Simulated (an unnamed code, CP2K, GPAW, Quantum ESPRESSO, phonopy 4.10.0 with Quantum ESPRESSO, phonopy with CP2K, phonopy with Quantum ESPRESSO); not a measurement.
# Li2O (Fm-3m once relaxed): frozen phonons in the unit cell

Aim: the zone-centre modes of Li2O (Fm-3m once relaxed) from the forces on displaced atoms, in more than one program.

Calculated with the unnamed code; DFT LDA, scalar-relativistic, plane waves, PAW (first level).

Report form: the programs' logs are mostly left out.

## 1. The starting structure

The structure is trigonal, space group R-3m (No. 166). Conventional cell: a = 3.624 Å, b = 3.624 Å, c = 7.970 Å, α = 90.00°, β = 90.00°, γ = 120.00°. Li has 4 O at 1.99 to 2.20 Å nearest. Nearest to O lie 8 Li at 1.99 to 2.20 Å. Farther neighbours and most contacts between anions are not listed.

## 2. A first look

A cheap run with smearing and empty bands tells whether the crystal has a gap, which sets the smearing width and the k meshes later on.

File input.yaml:

```yaml
crystal:
  lattice:
    - [1.812, 1.04615869, 2.65666667]
    - [-1.812, 1.04615869, 2.65666667]
    - [0.0, -2.09231738, 2.65666667]
  atoms:
    - { symbol: Li, position: [0.25, 0.25, 0.25] }
    - { symbol: Li, position: [0.75, 0.75, 0.75] }
    - { symbol: O, position: [0.0, 0.0, 0.0] }
kpoints:
  mp_grid: { grid: [6, 6, 6] }
hamiltonian:
  xc: lda
scf:
  occupations: { method: gaussian, width: 0.1 }
output:
  forces: true
  stress: true
  eigenvalues: true
```

Command:

```sh
$ dft run input.yaml --threads 4 --pin off --max-ram 9216MiB --backend cpu --events-out ev --progress --plain --runs-dir out
```

Elapsed: 9.2 s, on 4 threads of Intel Xeon Platinum 8488C (Sapphire Rapids), shared host; peak memory 0.32 GiB; 2.8 s of CPU time.

Worked out from the results:

- pressure: -14.68 GPa
- gap on the k-mesh: 3.673 eV
- volume per atom: 10.07 Å³

A gap of 3.7 eV opens on this mesh, so the crystal is taken as an insulator; the start stands at -15 GPa.

## 3. Rough relaxation

The start is far from rest, so a first relaxation with loose thresholds takes it most of the way.

Changes to input.yaml since step 2:

```diff
@@ -19 +19,6 @@
   eigenvalues: true
+relax:
+  adjacent_minimum: "off"
+  f_tol: 0.05
+  max_steps: 80
+  cell: { stress_tol: 0.5 }
```

Run time: 1.7 s. Hardware: 4 threads; peak memory 0.33 GiB; 4.8 s of CPU time.

Relaxation path:

```tsv
step	energy less that of the first step (eV)	largest force component (eV/Å)	pressure (GPa)	volume (Å³)
1	0.0000	0.1646	-14.68	30.22
2	-0.2917	0.0617	-10.79	27.08
3	-0.4755	0.0266	-3.85	23.95
4	-0.4959	0.0602	2.14	22.36
5	-0.4994	0.0015	0.05	22.83
6*	-0.4906	0.0018	-0.60	22.83
7	-0.4916	0.0002	0.03	22.69
8*	-0.4910	0.0002	-0.01	22.69
```

Relaxation steps marked * repeat the geometry before them on a plane-wave basis chosen anew for their cell, so energy and pressure can jump there.

The run keeps the 12 symmetry operations that it works with, so distortions that break them were not tested.

```tsv
cell as run	before	after	change
a (Å)	3.382	3.178	-6.0 %
b (Å)	3.382	3.178	-6.0 %
c (Å)	3.382	3.178	-6.0 %
α (°)	64.80	60.00	-7.4 %
β (°)	64.80	60.00	-7.4 %
γ (°)	64.80	60.00	-7.4 %
volume (Å³/atom)	10.07	7.56	-24.9 %
```

Final coordinates:

```xyz
3
Lattice="1.5888 0.9173 2.5945 -1.5888 0.9173 2.5945 0.0000 -1.8346 2.5945" Properties=species:S:1:pos:R:3 pbc="T T T"
Li    0.0000    0.0000    1.9459
Li    0.0000    0.0000    5.8378
O     0.0000    0.0000    0.0000
```

Worked out from the results:

```yaml
pressure: -0.007833 GPa
gap_on_the_k_mesh: 4.959 eV
volume_per_atom: 7.563 Å³
```

## 4. Relaxation

Harmonic phonons need atoms free of forces, and the cell at zero pressure is wanted, so the reference level first brings cell and atoms to rest.

File input.yaml:

```yaml
crystal:
  lattice:
    - [1.588794131, 0.9172907192, 2.5945489587]
    - [-1.588794131, 0.9172907192, 2.5945489587]
    - [0.0, -1.8345814385, 2.5945489587]
  atoms:
    - { symbol: Li, position: [0.2499969163, 0.2499969163, 0.2499969163] }
    - { symbol: Li, position: [0.7500030837, 0.7500030837, 0.7500030837] }
    - { symbol: O, position: [0.0, 0.0, 0.0] }
kpoints:
  mp_grid: { grid: [8, 8, 8] }
hamiltonian:
  xc: lda
scf:
  occupations: { method: gaussian, width: 0.02 }
output:
  forces: true
  stress: true
  eigenvalues: true
  write_density: true
  write_potential: true
  elf: true
  volumetric_format: npy
relax:
  adjacent_minimum: "off"
  f_tol: 0.005
  max_steps: 80
  cell: { stress_tol: 0.05 }
```

Elapsed: 0.7 s, on 4 threads; peak memory 0.34 GiB; 2 s of CPU time.

Little changed from the start: no atom moved by 0.005 Å and no cell edge by 0.1 %.

Worked out from the results:

```
pressure : -0.005254 GPa
```

## 5. Tight relaxation

Linear response wants forces and stress near zero, so the relaxation is tightened. Mesh or smearing change with it, which can move the cell a little.

input.yaml, the sections that differ from step 4:

```yaml
scf:
  occupations: { method: fixed }
output:
  forces: true
  stress: true
  eigenvalues: true
relax:
  adjacent_minimum: "off"
  f_tol: 0.001
  max_steps: 60
  cell: { stress_tol: 0.01 }
# crystal, kpoints, hamiltonian: as in step 4
```

Elapsed: 0.61 s, on 4 threads; peak memory 0.33 GiB; 1.8 s of CPU time.

Little changed from the start: no atom moved by 0.005 Å and no cell edge by 0.1 %.

Numbers from this step:

- pressure: -0.005253 GPa

The pressure is down to 0.005 GPa, small enough for phonons.

## 6. Linear response in the unnamed code

Linear response needs no supercell and no finite shift, so it serves as the reference. The response to a field is asked too, for the Born charges and infrared strengths.

Changes to input.yaml since step 5:

```diff
@@ -16,9 +16,6 @@
 output:
-  forces: true
-  stress: true
   eigenvalues: true
-relax:
-  adjacent_minimum: "off"
-  f_tol: 0.001
-  max_steps: 60
-  cell: { stress_tol: 0.01 }
+phonons:
+  method: dfpt
+  dielectric: true
+  rigid_motions: translations
```

Elapsed: 4.6 s, on 4 threads; peak memory 0.42 GiB.

Worked out from the results:

```
sum-rule residual before enforcement             : 1.67e-4 eV/Å²
miss of the charge sum rule                      : 7.20e-6 e
highest optical zone-centre mode (no LO-TO term) : 561.3 cm⁻¹
lowest optical zone-centre mode                  : 478.8 cm⁻¹
mean high-frequency dielectric constant          : 2.909
largest Born charge in size (third of the trace) : 1.773 e
mean static dielectric constant                  : 6.912
highest mode moved by the LO-TO term             : 738.0 cm⁻¹
```

No LO-TO term; unit eigenvectors of the mass-weighted matrix. Modes at Γ, with each element's share of the kinetic energy:

```tsv
mode	frequency (cm⁻¹)	Li %	O %
1	0.0	46	54
2	0.0	46	54
3	0.0	46	54
4	478.8	54	46
5	478.8	54	46
6	478.8	54	46
7	561.3	100	0
8	561.3	100	0
9	561.3	100	0
```

Displacements in mode 4 (478.8 cm⁻¹), the largest set to 1:
```
Li1  0.00  0.00 -1.00
Li2  0.00  0.00 -1.00
O3   0.00  0.00  0.87
```

Displacements in mode 9 (561.3 cm⁻¹), the largest set to 1:
```
Li1  0.00  0.00 -1.00
Li2  0.00  0.00  1.00
O3   0.00  0.00  0.00
```

Transverse modes. Lines of the infrared spectrum (strongest = 100):

```tsv
position (cm⁻¹)	lines merged	IR intensity ((D/Å)²/amu), degenerate modes summed, relative
479	2	100
561	2	0.0
```

The lowest optical mode at Γ lies at 479 cm⁻¹.

## 7. Forces on displaced atoms, Quantum ESPRESSO LDA

At the zone centre all cells move alike, so single atoms of the unit cell are moved, by 0.02 Å along the few directions that symmetry leaves unlike. Plane waves with JTH PAW potentials: the basis doesn't move with the atoms and converges with the cutoff.

This step: DFT LDA, scalar-relativistic, plane waves, JTH PAW pseudopotentials (Quantum ESPRESSO 7.5).

File forces.py:

```python
import os
import numpy as np
from ase.io import read, write
from ase.calculators.espresso import Espresso, EspressoProfile
from glob import glob

def calculator(label):
    return Espresso(profile=EspressoProfile(command='mpirun -n 4 pw.x -nk 4', pseudo_dir=os.path.abspath('pseudo')), directory=label,
                    pseudopotentials={'Li': 'Li.upf', 'O': 'O.upf'}, kpts=(8, 8, 8),
                    input_data=dict(ecutwfc=50.0, ecutrho=250.0, occupations='smearing', smearing='gaussian', degauss=0.002, conv_thr=1e-10,
                                    mixing_beta=0.7, electron_maxstep=200, tprnfor=True, tstress=False))

forces = []
for name in sorted(glob('POSCAR-*')):
    atoms = read(name, format='vasp')
    atoms.calc = calculator(name.replace('POSCAR', 'disp'))
    forces.append(atoms.get_forces())
    print(name, 'energy', round(atoms.get_potential_energy(), 6), 'eV  largest force', round(float(abs(forces[-1]).max()), 5), 'eV/A', flush=True)
np.save('forces.npy', np.array(forces))
```

File POSCAR:

```
Li O 
 1.0000000000000000
     1.5887941310117655    0.9172907192098737    2.5945489587058921
    -1.5887941310117655    0.9172907192098737    2.5945489587058921
     0.0000000000000000   -1.8345814384697479    2.5945489586882151
 Li  O  
   2   1
Direct
  0.2499969163000000  0.2499969162999999  0.2499969163000000
  0.7500030837000000  0.7500030837000000  0.7500030837000001
  0.0000000000000000 -0.0000000000000000 -0.0000000000000000
```

File displace.py:

```python
import phonopy
from phonopy.interface.calculator import read_crystal_structure, write_supercells_with_displacements

cell, info = read_crystal_structure('POSCAR', interface_mode='vasp')
ph = phonopy.Phonopy(cell, supercell_matrix=[1, 1, 1], primitive_matrix='P')
ph.generate_displacements(distance=0.02)
write_supercells_with_displacements('vasp', ph.supercell, ph.supercells_with_displacements)
ph.save('phonopy_disp.yaml')
print(len(ph.supercells_with_displacements), 'displaced supercells of', len(ph.supercell), 'atoms')
```

Command:

```sh
$ python displace.py
$ python forces.py
```

The largest force components lie between 0.092 and 0.11 eV/Å.

## 8. Force constants by phonopy, Quantum ESPRESSO LDA

Forces over shifts give the constants, symmetry fills in the rest, and the drift of the forces is removed so that the acoustic modes vanish at Γ.

File phonons.py:

```python
import numpy as np
import phonopy

ph = phonopy.load('phonopy_disp.yaml', produce_fc=False, is_nac=False)
f = np.load('forces.npy')
ph.forces = f - f.mean(axis=1, keepdims=True)
ph.produce_force_constants()
ph.symmetrize_force_constants()
ph.run_qpoints([[0, 0, 0]])
print('THz', np.round(ph.qpoints.frequencies[0], 3))
ph.set_irreps([0, 0, 0], degeneracy_tolerance=0.05)
ph.show_irreps()
```

Command:

```sh
$ python phonons.py
```

Numbers from this step:

```yaml
highest_optical_zone_centre_mode_no_lo_to_term: 567.1 cm⁻¹
lowest_optical_zone_centre_mode: 490.0 cm⁻¹
```

No LO-TO term; unit eigenvectors of the mass-weighted matrix. Modes at Γ, with each element's share of the kinetic energy:

```tsv
mode	frequency (cm⁻¹)	Li %	O %
1	0.0	46	54
2	0.0	46	54
3	0.0	46	54
4	490.0	54	46
5	490.0	54	46
6	490.0	54	46
7	567.1	100	0
8	567.1	100	0
9	567.1	100	0
```

The highest optical mode goes from 561 cm⁻¹ in the first level to 567 cm⁻¹ in the same cell.

## 9. The two compared: unnamed-code LDA and Quantum ESPRESSO LDA JTH PAW 50

Modes are matched by rank at each shared wavevector, so modes of unlike symmetry can be paired where their order differs.

Numbers from this step:

- root-mean-square difference: 8.91 cm⁻¹
- largest difference: 11.19 cm⁻¹

Mode numbers are those of the first run; the acoustic modes at Γ are left out. Frequencies side by side, by row:

```tsv
q (reciprocal lattice)	mode	unnamed-code LDA (cm⁻¹)	Quantum ESPRESSO LDA JTH PAW 50 (cm⁻¹)
0 0 0	4	478.8	490
0 0 0	5	478.8	490
0 0 0	6	478.8	490
0 0 0	7	561.3	567.1
0 0 0	8	561.3	567.1
0 0 0	9	561.3	567.1
```

The largest difference on the solved modes is 11.2 cm⁻¹, 2.0 % of the first level's highest frequency, between 479 and 490 cm⁻¹ as paired by rank.

## 10. Forces on displaced atoms, GPAW LDA dzp

Atomic orbitals (dzp) on a grid make a smaller and less complete basis than plane waves.

This step: DFT LDA, scalar-relativistic, numerical atomic orbitals (dzp), GPAW PAW setups (GPAW 26.7.0).

File forces.py:

```python
import os
import numpy as np
from ase.io import read, write
from gpaw import GPAW, FermiDirac
from glob import glob
from ase.parallel import parprint, world

def calculator(label):
    return GPAW(mode='lcao', basis='dzp', h=0.14, xc='LDA', kpts={'size': (8, 8, 8), 'gamma': True},
                occupations=FermiDirac(0.01), convergence={'density': 1e-7}, maxiter=200, txt=label + '.txt')

forces = []
for name in sorted(glob('POSCAR-*')):
    atoms = read(name, format='vasp')
    atoms.calc = calculator(name.replace('POSCAR', 'disp'))
    forces.append(atoms.get_forces())
    parprint(name, 'energy', round(atoms.get_potential_energy(), 6), 'eV  largest force', round(float(abs(forces[-1]).max()), 5), 'eV/A', flush=True)
if world.rank == 0:
    np.save('forces.npy', np.array(forces))
```

POSCAR is that of step 7.

displace.py is that of step 7.

Command:

```sh
$ python displace.py
$ mpirun -n 4 gpaw python forces.py
```

The run was cut off at its time limit.

The time allotted to this level ran out, so this level gives no phonons.

## 11. The ladder

Results are set side by side.

Optical modes at the zone centre, no LO-TO term. Levels:

```tsv
level	volume (Å³/atom)	highest (cm⁻¹)	median (cm⁻¹)	lowest optical (cm⁻¹)	imaginary modes	CPU time (s)
unnamed-code LDA	7.563	561.3	520	478.8	0	16.1
Quantum ESPRESSO LDA JTH PAW 50	7.563	567.1	528.5	490	0	–
```

The highest mode spans 561.3 to 567.1 cm⁻¹ over the rows.

## 12. Results

```yaml
space_group_after_relaxation: Fm-3m
volume_per_atom: 7.56 Å³
gap_on_the_k_mesh: 4.96 eV
highest_and_lowest_optical_mode_dft_lda: 561 and 479 cm⁻¹
highest_and_lowest_optical_mode_quantum_espresso_lda_jth_paw_50: 567 and 490 cm⁻¹
highest_optical_zone_centre_mode_no_lo_to_term_first_level: 561.3 cm⁻¹
```

In words: With unnamed-code LDA the optical modes of Li2O at the zone centre run from 479 to 561 cm⁻¹, so it is stable at Γ. Without the LO-TO term the highest polar mode is the transverse one. In the first level's cell, Quantum ESPRESSO LDA JTH PAW 50 misses unnamed-code LDA by 1.6 % of its highest frequency (root mean square). Where modes are paired by rank, a crossing of modes can hide larger changes than these shares show. The relaxed volume lies over 12 % from the listed cell, so the listed entry may be faulty or another phase. Run on this crystal but set aside and not shown: CP2K GFN1-xTB (far from the first level; it missed the first level by 112 % in the root mean square). No phonons were obtained from GPAW LDA dzp. No row of the table has an imaginary mode at the zone centre; other wavevectors were not solved. No LO-TO term was added to the displaced-cell results, so polar modes near Γ lack their splitting. These are harmonic frequencies at zero temperature: anharmonic shifts and linewidths and thermal expansion are left out.

[Host names and launcher messages were left out of these logs when they were recorded.]

[Logs are printed without paths, hosts, clocks, repeated set-up lines and the standing remarks that a program may print on its own settings, such as how far it seeks lower states.]

[Hosts, paths, dates, database ids (printed as entryN), source tags and the programs' standing remarks are cut or masked in the printed files.]
